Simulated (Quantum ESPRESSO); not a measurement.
Consider BaZrO3, space group Pm-3m.

```cif
data_structure
_symmetry_space_group_name_H-M 'P 1'
_symmetry_Int_Tables_number 1
_cell_length_a 4.1831
_cell_length_b 4.1831
_cell_length_c 4.1831
_cell_angle_alpha 90.000
_cell_angle_beta 90.000
_cell_angle_gamma 90.000
_cell_volume 73.20
loop_
_atom_site_label
_atom_site_type_symbol
_atom_site_fract_x
_atom_site_fract_y
_atom_site_fract_z
_atom_site_occupancy
Ba1 Ba 0.00000 0.00000 0.00000 1
Zr2 Zr 0.50000 0.50000 0.50000 1
O3 O 0.00000 0.50000 0.50000 1
O4 O 0.50000 0.00000 0.50000 1
O5 O 0.50000 0.50000 0.00000 1
```

Computed with Quantum ESPRESSO 7.5: DFT LDA, scalar-relativistic, plane waves, PseudoDojo norm-conserving pseudopotentials. Run with cutoff 92 Ry, 8×8×8 k-mesh, fixed occupations, acoustic sum rule “simple”.

Degenerate modes summed, no LO-TO term.

Question: What does the calculation give for the infrared spectrum?

5 atoms give 12 optical modes at Γ; symmetry groups them and decides which can show, and 3 distinct lines are stronger than 1 % of the strongest. The crystal has an inversion centre, so only odd (u) modes absorb infrared light. The strongest infrared line lies at 192 cm⁻¹ (T1u), followed by 493 (T1u) and 86 (T1u).

Infrared lines, with heights relative to the strongest:

| position (cm⁻¹) | lines merged | label | IR intensity, relative |
| --- | --- | --- | --- |
| 86 | 3 | T1u | 56 |
| 179 | 3 | T2u | 0.0 |
| 192 | 3 | T1u | 100 |
| 493 | 3 | T1u | 82 |

Measured cost of this study's runs, whether or not they are used above (LDA, BaZrO3, 5 atoms, k-mesh 8×8×8, cutoff 92 Ry), on shared hosts:

| program | run | hardware | wall time |
| --- | --- | --- | --- |
| Quantum ESPRESSO's pw.x | SCF | 8 MPI ranks of Arm Neoverse V2 | 19 s |
| Quantum ESPRESSO's ph.x | phonons by linear response | 8 MPI ranks of Arm Neoverse V2 | 11 min |
| Quantum ESPRESSO's dynmat.x | zone-centre modes, IR and Raman | 1 thread of Arm Neoverse V2 | 0.47 s |

Each time is that of one step. Some steps read the files of earlier runs, which need not all be listed here.

[Host names and launcher messages were left out of these logs when they were recorded.]

[Logs are printed without paths, hosts, clocks, repeated set-up lines and the standing remarks that a program may print on its own settings, such as how far it seeks lower states.]

[Hosts, paths, dates, database ids (printed as entryN), source tags and the programs' standing remarks are cut or masked in the printed files.]
